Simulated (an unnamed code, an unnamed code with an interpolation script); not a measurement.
# From a coarse GW mesh to bands everywhere: P2Ru (Pnnm)

G0W0 gives levels on a mesh alone; what do the bands of P2Ru (Pnnm) look like between the points?

Program: the unnamed code. Level of theory: LDA, Wannier functions and G0W0, plane waves, PAW. Results are calculated unless marked as measured.

Report form: the programs' logs are mostly left out.

## 1. Set-up

It takes space group Pnnm (No. 58, orthorhombic). Conventional cell: a = 5.117 Å, b = 5.891 Å, c = 2.871 Å, α = 90.00°, β = 90.00°, γ = 90.00°. Nearest to P lie 1 P at 2.23 Å and 3 Ru at 2.35 to 2.37 Å. Nearest to Ru lie 6 P at 2.35 to 2.37 Å. Farther neighbours are not listed.

The cell and positions come from the Crystallography Open Database and are kept as given unless a step says otherwise.

## 2. LDA bands

Levels along a band path, at the cheap level, show where the edges lie and whether the meshes to come will hold them.

This step: DFT, LDA, plane waves, PAW; PAW set soft_1.

The input, input.yaml:

```yaml
crystal:
  lattice:
    - [5.1169, 0.0, 0.0]
    - [0.0, 5.8915, 0.0]
    - [0.0, 0.0, 2.8709]
  atoms:
    - { symbol: P, position: [0.1617, 0.3727, 0.0] }
    - { symbol: P, position: [0.8383, 0.6273, 0.0] }
    - { symbol: P, position: [0.6617, 0.1273, 0.5] }
    - { symbol: P, position: [0.3383, 0.8727, 0.5] }
    - { symbol: Ru, position: [0.0, 0.0, 0.0] }
    - { symbol: Ru, position: [0.5, 0.5, 0.5] }
kpoints:
  mp_grid: { grid: [4, 4, 6] }
  band_path:
    path:
      - [[0.0, 0.0, 0.0], [0.5, 0.0, 0.0], [0.5, 0.5, 0.0], [0.0, 0.5, 0.0], [0.0, 0.0, 0.0], [0.0, 0.0, 0.5], [0.5, 0.0, 0.5], [0.5, 0.5, 0.5], [0.0, 0.5, 0.5], [0.0, 0.0, 0.5]]
      - [[0.5, 0.0, 0.0], [0.5, 0.0, 0.5]]
      - [[0.0, 0.5, 0.0], [0.0, 0.5, 0.5]]
      - [[0.5, 0.5, 0.0], [0.5, 0.5, 0.5]]
    npoints: 10
hamiltonian:
  xc: lda
  pseudopotentials: { kind: paw, paw: { folder: soft_1 }, xc_functional: pbe }
scf:
  occupations: { method: fermi_dirac, width: 0.02 }
  n_extra_bands: 46
output:
  eigenvalues: true
  fatbands: true
  write_density: true
  write_potential: true
  elf: true
  volumetric_format: npy
```

Command:

```console
dft run input.yaml --threads 8 --pin off --max-ram 18432MiB --backend cpu --events-out ev --progress --plain --runs-dir out
```

Elapsed: 5 s, on 8 threads of AMD EPYC 7B13 (Zen 3), shared host; peak memory 0.82 GiB; 36 s of CPU time.

Numbers from this step:

- filled bands: 26
- gap: 0.4536 eV
- valence top at: T
- conduction bottom at: k = (0.000, 0.000, 0.250)
- least direct gap: 1.180 eV

The gap is indirect, with the least direct gap 0.73 eV higher.

Electronic bands along the path, in eV, zero at the top of the highest nominally filled band:

| point | band 23 | band 24 | band 25 | band 26 | band 27 | band 28 | band 29 | band 30 |
| --- | --- | --- | --- | --- | --- | --- | --- | --- |
| Γ | -1.22 | -0.84 | -0.54 | -0.28 | 1.56 | 3.07 | 3.45 | 3.95 |
| halfway | -1.01 | -0.87 | -0.60 | -0.36 | 2.28 | 3.10 | 3.61 | 4.31 |
| X | -1.05 | -1.05 | -0.52 | -0.52 | 3.81 | 3.81 | 3.86 | 3.86 |
| halfway | -1.04 | -1.04 | -0.46 | -0.46 | 3.23 | 3.23 | 3.95 | 3.95 |
| S | -0.50 | -0.50 | -0.41 | -0.41 | 2.62 | 2.62 | 4.10 | 4.10 |
| halfway | -0.99 | -0.99 | -0.50 | -0.50 | 2.91 | 2.91 | 3.20 | 3.20 |
| Y | -0.63 | -0.63 | -0.62 | -0.62 | 2.76 | 2.76 | 3.06 | 3.06 |
| halfway | -1.14 | -0.83 | -0.60 | -0.45 | 2.00 | 3.10 | 3.23 | 3.58 |
| Γ | -1.22 | -0.84 | -0.54 | -0.28 | 1.56 | 3.07 | 3.45 | 3.95 |
| halfway | -1.38 | -1.32 | -1.06 | -0.88 | 0.45 | 0.80 | 3.11 | 3.18 |
| Z | -1.09 | -1.09 | -0.91 | -0.91 | 1.15 | 1.15 | 3.02 | 3.02 |
| halfway | -1.66 | -1.66 | -1.11 | -1.11 | 1.68 | 1.68 | 3.05 | 3.05 |
| U | -2.08 | -2.08 | -1.25 | -1.25 | 2.04 | 2.04 | 3.31 | 3.31 |
| halfway | -1.59 | -1.59 | -0.73 | -0.73 | 1.83 | 1.83 | 2.92 | 2.92 |
| R | -1.54 | -1.54 | -0.29 | -0.29 | 1.54 | 1.54 | 2.70 | 2.70 |
| halfway | -1.57 | -1.57 | -0.53 | -0.53 | 1.42 | 1.42 | 2.65 | 2.65 |
| T | -1.95 | -1.95 | 0.00 | 0.00 | 1.33 | 1.33 | 1.92 | 1.92 |
| halfway | -1.35 | -1.35 | -1.05 | -1.05 | 1.26 | 1.26 | 2.62 | 2.62 |
| Z | -1.09 | -1.09 | -0.91 | -0.91 | 1.15 | 1.15 | 3.02 | 3.02 |
| jump to X | -1.05 | -1.05 | -0.52 | -0.52 | 3.81 | 3.81 | 3.86 | 3.86 |
| halfway | -1.55 | -1.55 | -1.22 | -1.22 | 1.85 | 1.85 | 2.90 | 2.90 |
| U | -2.08 | -2.08 | -1.25 | -1.25 | 2.04 | 2.04 | 3.31 | 3.31 |
| jump to Y | -0.63 | -0.63 | -0.62 | -0.62 | 2.76 | 2.76 | 3.06 | 3.06 |
| halfway | -1.47 | -1.47 | -0.25 | -0.25 | 1.10 | 1.10 | 3.35 | 3.35 |
| T | -1.95 | -1.95 | 0.00 | 0.00 | 1.33 | 1.33 | 1.92 | 1.92 |
| jump to S | -0.50 | -0.50 | -0.41 | -0.41 | 2.62 | 2.62 | 4.10 | 4.10 |

Electrostatic potential energy in the ab plane at fractional z = 0.000, with atoms of P and Ru within 0.2 Å of it. With pseudopotentials it is smooth inside the atoms' cores, unlike the true potential.

Values in eV, 16 rows by 14 columns, each cell a mean:
```
-56 -51 -13  11  15  15  16  17  17  17  15   5 -31 -56
-38 -20   4  13  15  15  15  16  17  17  16  11  -6 -32
  2   8  13  15  15  15  16  17  17  16  14  12   8   3
 12  15  16  17  16  16  17  17  16  13   5  -4  -5   4
  8  15  17  17  17  17  17  17  15   7 -15 -31 -31 -16
  3  14  16  17  17  17  17  16  14   2 -27 -36 -36 -29
  5  12  13  14  15  16  15  14  13   4 -22 -36 -36 -24
  7   2  -3   2  10  14  14  13  13  10  -2 -18 -18  -3
 -2 -26 -34 -26  -3  11  14  14  15  15  12   9   9   9
-12 -35 -36 -35 -14  10  15  16  16  17  16  16  15  11
 -8 -32 -36 -33 -10  11  16  17  17  17  17  17  16  12
  6 -12 -20 -13   4  14  17  17  17  17  17  17  16  14
  8   6   6   9  13  16  17  17  16  15  16  16  14  11
-17  -5   9  14  16  17  17  16  15  15  15  13   5 -11
-54 -40  -4  13  17  17  17  16  15  15  14   7 -21 -50
-56 -54 -18  10  16  17  17  16  16  16  14   2 -39 -56
```
Columns run along a (5.1 Å; values clipped at the 3rd and 97th percentile), rows up along b (5.9 Å). Atoms in or near the plane, at fractional coordinates: P at (0.16, 0.37), P at (0.84, 0.63), Ru at (0.00, 0.00).

Valence density in the ab plane at fractional z = 0.000, with atoms of P and Ru within 0.2 Å of it. It is the smooth field of the valence electrons, not physical close to the nuclei.

Ten steps, logarithmic in the rise over the least value, from '0' (0 e/Å³) to '9' (11 e/Å³), each cell a mean:
```
98532100001379
76422100001356
43211100001334
32111000012344
31000000123334
31000011233113
32211112234224
43332222233334
44333322222233
43134321111112
33233211000012
34432100000012
34331000111123
65321000112235
87521000122368
98631100012479
```
Columns run along a (5.1 Å), rows up along b (5.9 Å). Atoms in or near the plane, at fractional coordinates: P at (0.16, 0.37), P at (0.84, 0.63), Ru at (0.00, 0.00).

## 3. Wannier functions (P:3p Ru:4d) on 8×8×12

Localised functions give a small Hamiltonian that interpolates between mesh points at no cost.

This step: maximally localised Wannier functions, LDA, plane waves, PAW; PAW set soft_1.

input.yaml, the sections that differ from step 2:

```yaml
kpoints:
  mp_grid: { grid: [4, 4, 6] }
scf:
  occupations: { method: fixed }
  n_extra_bands: 46
output:
  wannier:
    kmesh: [8, 8, 12]
    projections: [{ species: P, l: p, shell: 3 }, { species: Ru, l: d, shell: 4 }]
    minimise: true
    write_hr: true
    seedname: w
    conv_tol: 1.0e-06
    max_iter: 20000
    stability_check: false
    disentanglement:
      window: [6.63, 21.54]
      frozen_window: [6.63, 17.04]
      conv_tol: 1.0e-08
# crystal, hamiltonian: as in step 2
```

Wall time 85 s (8 threads); peak memory 2.1 GiB.

Numbers from this step:

```
gauge-invariant spread     : 48.18 Å²
diagonal spread            : 0.05291 Å²
off-diagonal spread        : 4.493 Å²
total spread               : 52.73 Å²
least projectability       : 0.2580
localisation steps         : 3716
disentanglement steps      : 88
r.m.s. interpolation error : 6.44e-4 eV
r.m.s. error near the gap  : 8.29e-4 eV
```

Near the gap the model misses directly solved bands by 0.8 meV r.m.s. and by 6 meV at most in the window tested. This tests the starting bands, not the corrections carried with them.

Wannier functions, by row:

| function | x (Å) | y (Å) | z (Å) | spread (Å²) | nearest atom | distance (Å) |
| --- | --- | --- | --- | --- | --- | --- |
| 1 | 0.801 | 2.221 | 0 | 2.547 | P1 | 0.037 |
| 2 | 0.769 | 2.22 | 0 | 3.251 | P1 | 0.063 |
| 3 | 0.865 | 2.14 | 0 | 3.055 | P1 | 0.067 |
| 4 | 4.316 | 3.67 | 0 | 2.547 | P2 | 0.037 |
| 5 | 4.348 | 3.671 | 0 | 3.251 | P2 | 0.063 |
| 6 | 4.252 | 3.752 | 0 | 3.055 | P2 | 0.067 |
| 7 | 3.359 | 0.724 | 1.435 | 2.547 | P3 | 0.037 |
| 8 | 3.328 | 0.725 | 1.435 | 3.251 | P3 | 0.063 |
| 9 | 3.423 | 0.806 | 1.435 | 3.055 | P3 | 0.067 |
| 10 | 1.758 | 5.167 | 1.435 | 2.547 | P4 | 0.037 |
| 11 | 1.789 | 5.166 | 1.435 | 3.251 | P4 | 0.063 |
| 12 | 1.694 | 5.086 | 1.435 | 3.055 | P4 | 0.067 |
| 13 | 0 | 0 | 0 | 1.339 | Ru5 | 0 |
| 14 | 0 | 0 | 0 | 2.287 | Ru5 | 0 |
| 15 | 0 | 0 | 0 | 1.342 | Ru5 | 0 |
| 16 | 0 | 0 | 0 | 1.8 | Ru5 | 0 |
| 17 | 0 | 0 | 0 | 1.89 | Ru5 | 0 |
| 18 | 2.558 | 2.946 | 1.435 | 1.339 | Ru6 | 0 |
| 19 | 2.558 | 2.946 | 1.435 | 2.287 | Ru6 | 0 |
| 20 | 2.558 | 2.946 | 1.435 | 1.342 | Ru6 | 0 |
| 21 | 2.558 | 2.946 | 1.435 | 1.8 | Ru6 | 0 |
| 22 | 2.558 | 2.946 | 1.435 | 1.89 | Ru6 | 0 |

Frozen up to 3.45 eV; above it the model need not follow the bands. Electronic bands along the path, in eV, zero at the valence-band top:

| point | band 23 | band 24 | band 25 | band 26 | band 27 | band 28 | band 29 | band 30 |
| --- | --- | --- | --- | --- | --- | --- | --- | --- |
| Γ | -1.22 | -0.84 | -0.54 | -0.28 | 1.56 | 3.07 | 3.45 | 3.97 |
| halfway | -1.01 | -0.87 | -0.60 | -0.36 | 2.28 | 3.10 | 3.61 | 4.31 |
| X | -1.05 | -1.05 | -0.52 | -0.52 | 3.81 | 3.81 | 3.86 | 3.86 |
| halfway | -1.04 | -1.04 | -0.46 | -0.46 | 3.23 | 3.23 | 3.95 | 3.95 |
| S | -0.50 | -0.50 | -0.41 | -0.41 | 2.62 | 2.62 | 4.10 | 4.10 |
| halfway | -0.99 | -0.99 | -0.50 | -0.50 | 2.91 | 2.91 | 3.20 | 3.20 |
| Y | -0.63 | -0.63 | -0.62 | -0.62 | 2.76 | 2.76 | 3.06 | 3.06 |
| halfway | -1.14 | -0.83 | -0.60 | -0.45 | 2.00 | 3.10 | 3.23 | 3.58 |
| Γ | -1.22 | -0.84 | -0.54 | -0.28 | 1.56 | 3.07 | 3.45 | 3.97 |
| halfway | -1.38 | -1.32 | -1.06 | -0.88 | 0.45 | 0.80 | 3.11 | 3.18 |
| Z | -1.09 | -1.09 | -0.91 | -0.91 | 1.15 | 1.15 | 3.02 | 3.02 |
| halfway | -1.66 | -1.66 | -1.11 | -1.11 | 1.68 | 1.68 | 3.05 | 3.05 |
| U | -2.08 | -2.08 | -1.25 | -1.25 | 2.04 | 2.04 | 3.31 | 3.31 |
| halfway | -1.59 | -1.59 | -0.73 | -0.73 | 1.83 | 1.83 | 2.92 | 2.92 |
| R | -1.54 | -1.54 | -0.29 | -0.29 | 1.54 | 1.54 | 2.70 | 2.70 |
| halfway | -1.57 | -1.57 | -0.53 | -0.53 | 1.42 | 1.42 | 2.65 | 2.65 |
| T | -1.95 | -1.95 | 0.00 | 0.00 | 1.33 | 1.33 | 1.92 | 1.92 |
| halfway | -1.35 | -1.35 | -1.05 | -1.05 | 1.26 | 1.26 | 2.62 | 2.62 |
| Z | -1.09 | -1.09 | -0.91 | -0.91 | 1.15 | 1.15 | 3.02 | 3.02 |
| jump to X | -1.05 | -1.05 | -0.52 | -0.52 | 3.81 | 3.81 | 3.86 | 3.86 |
| halfway | -1.55 | -1.55 | -1.22 | -1.22 | 1.85 | 1.85 | 2.90 | 2.90 |
| U | -2.08 | -2.08 | -1.25 | -1.25 | 2.04 | 2.04 | 3.31 | 3.31 |
| jump to Y | -0.63 | -0.63 | -0.62 | -0.62 | 2.76 | 2.76 | 3.06 | 3.06 |
| halfway | -1.47 | -1.47 | -0.25 | -0.25 | 1.10 | 1.10 | 3.35 | 3.35 |
| T | -1.95 | -1.95 | 0.00 | 0.00 | 1.33 | 1.33 | 1.92 | 1.92 |
| jump to S | -0.50 | -0.50 | -0.41 | -0.41 | 2.62 | 2.62 | 4.10 | 4.10 |

The same for Kohn-Sham, solved directly:

| point | band 23 | band 24 | band 25 | band 26 | band 27 | band 28 | band 29 | band 30 |
| --- | --- | --- | --- | --- | --- | --- | --- | --- |
| Γ | -1.22 | -0.84 | -0.54 | -0.28 | 1.56 | 3.07 | 3.45 | 3.95 |
| X | -1.05 | -1.05 | -0.52 | -0.52 | 3.81 | 3.81 | 3.86 | 3.86 |
| S | -0.50 | -0.50 | -0.41 | -0.41 | 2.62 | 2.62 | 4.10 | 4.10 |
| Y | -0.63 | -0.63 | -0.62 | -0.62 | 2.76 | 2.76 | 3.06 | 3.06 |
| Γ | -1.22 | -0.84 | -0.54 | -0.28 | 1.56 | 3.07 | 3.45 | 3.95 |
| Z | -1.09 | -1.09 | -0.91 | -0.91 | 1.15 | 1.15 | 3.02 | 3.02 |
| U | -2.08 | -2.08 | -1.25 | -1.25 | 2.04 | 2.04 | 3.31 | 3.31 |
| R | -1.54 | -1.54 | -0.29 | -0.29 | 1.54 | 1.54 | 2.70 | 2.70 |
| T | -1.95 | -1.95 | 0.00 | 0.00 | 1.33 | 1.33 | 1.92 | 1.92 |
| Z | -1.09 | -1.09 | -0.91 | -0.91 | 1.15 | 1.15 | 3.02 | 3.02 |
| X | -1.05 | -1.05 | -0.52 | -0.52 | 3.81 | 3.81 | 3.86 | 3.86 |
| U | -2.08 | -2.08 | -1.25 | -1.25 | 2.04 | 2.04 | 3.31 | 3.31 |
| Y | -0.63 | -0.63 | -0.62 | -0.62 | 2.76 | 2.76 | 3.06 | 3.06 |
| T | -1.95 | -1.95 | 0.00 | 0.00 | 1.33 | 1.33 | 1.92 | 1.92 |

## 4. G0W0 at every point of the mesh: 4×4×6 mesh, 361 empty bands, screening to 150 eV, PAW set soft_1 files

G0W0 replaces the xc potential by the self-energy, built once from these orbitals. Only a window of levels is corrected, while the sums run over the empty bands that the input names.

This step: G0W0 on LDA, plane waves, PAW; PAW set soft_1.

input.yaml, the sections that differ from step 3:

```yaml
scf:
  occupations: { method: fixed }
gw:
  n_empty_bands: 361
  ecut_chi: 150.0
  qp_bands: [v14, c6]
  screening: { model: contour_deformation }
# crystal, kpoints, hamiltonian: as in step 3
# output: removed
```

Run time: 16 min. Hardware: 8 threads; peak memory 2.3 GiB.

Numbers from this step:

* bands summed: 387
* RPA ε∞ on this mesh (eigenvalues): 17.23, 21.32, 22.18
* plane waves in the screening matrix: 369
* q-points in the mesh: 96
* G0W0 gap on the mesh: 0.8838 eV
* k of the valence top: 0, 0, 0
* k of the conduction bottom: 0, 0, 0.1667
* starting gap on the mesh: 0.5418 eV
* Z at the valence top: 0.7209
* Z at the conduction bottom: 0.7530
* least direct G0W0 gap on the computed points: 1.351 eV

The gap on the mesh goes from 0.54 eV to 0.88 eV, a correction of +0.34 eV, though a band edge has moved to another state. The start differs from the 0.45 eV found before because this mesh misses an edge.

## 5. Interpolating the corrections

A script adds the corrections, carried to the Wannier functions and back, to the LDA levels, along the path and on a 9×9×18 mesh.

- G0W0 gap over the zone: 0.845 eV
- valence top at: Γ
- starting gap over the zone: 0.442 eV
- least direct G0W0 gap: 1.227 eV
- G0W0 gap on the mesh: 0.8838 eV
- valence width, start: 6.814 eV
- valence width, G0W0: 6.884 eV
- gap by a rigid shift: 0.7840 eV

Levels solved directly plus the interpolated quasiparticle correction. Limits: finite bands, cutoff and mesh; no spin polarisation; d states lean on the start; no spin-orbit coupling. Quasiparticle bands along the path, in eV, zero at the valence-band top of each set:

| point | band 23 | band 24 | band 25 | band 26 | band 27 |
| --- | --- | --- | --- | --- | --- |
| Γ | -1.03 | -0.60 | -0.28 | 0.00 | 1.71 |
| halfway | -1.03 | -0.77 | -0.36 | -0.10 | 2.50 |
| X | -1.13 | -1.13 | -0.29 | -0.29 | 4.19 |
| halfway | -1.20 | -1.20 | -0.21 | -0.21 | 3.67 |
| S | -0.73 | -0.73 | -0.13 | -0.13 | 3.18 |
| halfway | -1.00 | -1.00 | -0.25 | -0.25 | 3.42 |
| Y | -0.63 | -0.63 | -0.41 | -0.41 | 3.02 |
| halfway | -1.09 | -0.64 | -0.36 | -0.22 | 2.21 |
| Γ | -1.03 | -0.60 | -0.28 | 0.00 | 1.71 |
| halfway | -1.16 | -1.12 | -0.95 | -0.82 | 0.91 |
| Z | -1.10 | -1.10 | -0.85 | -0.85 | 1.70 |
| halfway | -1.69 | -1.69 | -1.06 | -1.06 | 2.25 |
| U | -1.89 | -1.89 | -1.04 | -1.04 | 2.63 |
| halfway | -1.42 | -1.42 | -0.77 | -0.77 | 2.42 |
| R | -1.37 | -1.37 | -0.44 | -0.44 | 2.13 |
| halfway | -1.43 | -1.43 | -0.69 | -0.69 | 2.00 |
| T | -1.79 | -1.79 | -0.23 | -0.23 | 1.92 |
| halfway | -1.34 | -1.34 | -1.05 | -1.05 | 1.82 |
| Z | -1.10 | -1.10 | -0.85 | -0.85 | 1.70 |
| jump to X | -1.13 | -1.13 | -0.29 | -0.29 | 4.19 |
| halfway | -1.43 | -1.43 | -1.17 | -1.17 | 2.24 |
| U | -1.89 | -1.89 | -1.04 | -1.04 | 2.63 |
| jump to Y | -0.63 | -0.63 | -0.41 | -0.41 | 3.02 |
| halfway | -1.39 | -1.39 | -0.26 | -0.26 | 1.50 |
| T | -1.79 | -1.79 | -0.23 | -0.23 | 1.92 |
| jump to S | -0.73 | -0.73 | -0.13 | -0.13 | 3.18 |

The same for LDA:

| point | band 23 | band 24 | band 25 | band 26 | band 27 |
| --- | --- | --- | --- | --- | --- |
| Γ | -1.22 | -0.84 | -0.54 | -0.28 | 1.56 |
| X | -1.05 | -1.05 | -0.52 | -0.52 | 3.81 |
| S | -0.50 | -0.50 | -0.41 | -0.41 | 2.62 |
| Y | -0.63 | -0.63 | -0.62 | -0.62 | 2.76 |
| Γ | -1.22 | -0.84 | -0.54 | -0.28 | 1.56 |
| Z | -1.09 | -1.09 | -0.91 | -0.91 | 1.15 |
| U | -2.08 | -2.08 | -1.25 | -1.25 | 2.04 |
| R | -1.54 | -1.54 | -0.29 | -0.29 | 1.54 |
| T | -1.95 | -1.95 | 0.00 | 0.00 | 1.33 |
| Z | -1.09 | -1.09 | -0.91 | -0.91 | 1.15 |
| X | -1.05 | -1.05 | -0.52 | -0.52 | 3.81 |
| U | -2.08 | -2.08 | -1.25 | -1.25 | 2.04 |
| Y | -0.63 | -0.63 | -0.62 | -0.62 | 2.76 |
| T | -1.95 | -1.95 | 0.00 | 0.00 | 1.33 |

Minima of the lowest conduction band, from levels solved directly at the displaced points, plus the interpolated correction; masses are left empty at degenerate points, on flat bands and where the interpolated correction rules the curvature; G0W0 masses are rough. Conduction valleys, by row:

| point | k (reciprocal lattice) | valleys in the zone | G0W0 level above the valence top (eV) | LDA level above the valence top (eV) | G0W0 principal masses (m_e) | LDA principal masses (m_e) |
| --- | --- | --- | --- | --- | --- | --- |
| - | 0.000 0.000 0.200 | 2 | 0.845 | 0.442 | 0.394 0.587 1.415 | 0.401 0.612 1.311 |

(Part 1 of 2 ends here.)

[Paths, hosts, dates, memory and timing lines, banners, echoed tables and standing remarks are left out of the program output.]

[Logs are printed without paths, hosts, clocks, repeated set-up lines and the standing remarks that a program may print on its own settings, such as how far it seeks lower states.]

[Runs of the session that timed out or met a known fault of the program may be left out.]

[Hosts, paths, dates, database ids (printed as entryN), source tags and the programs' standing remarks are cut or masked in the printed files.]
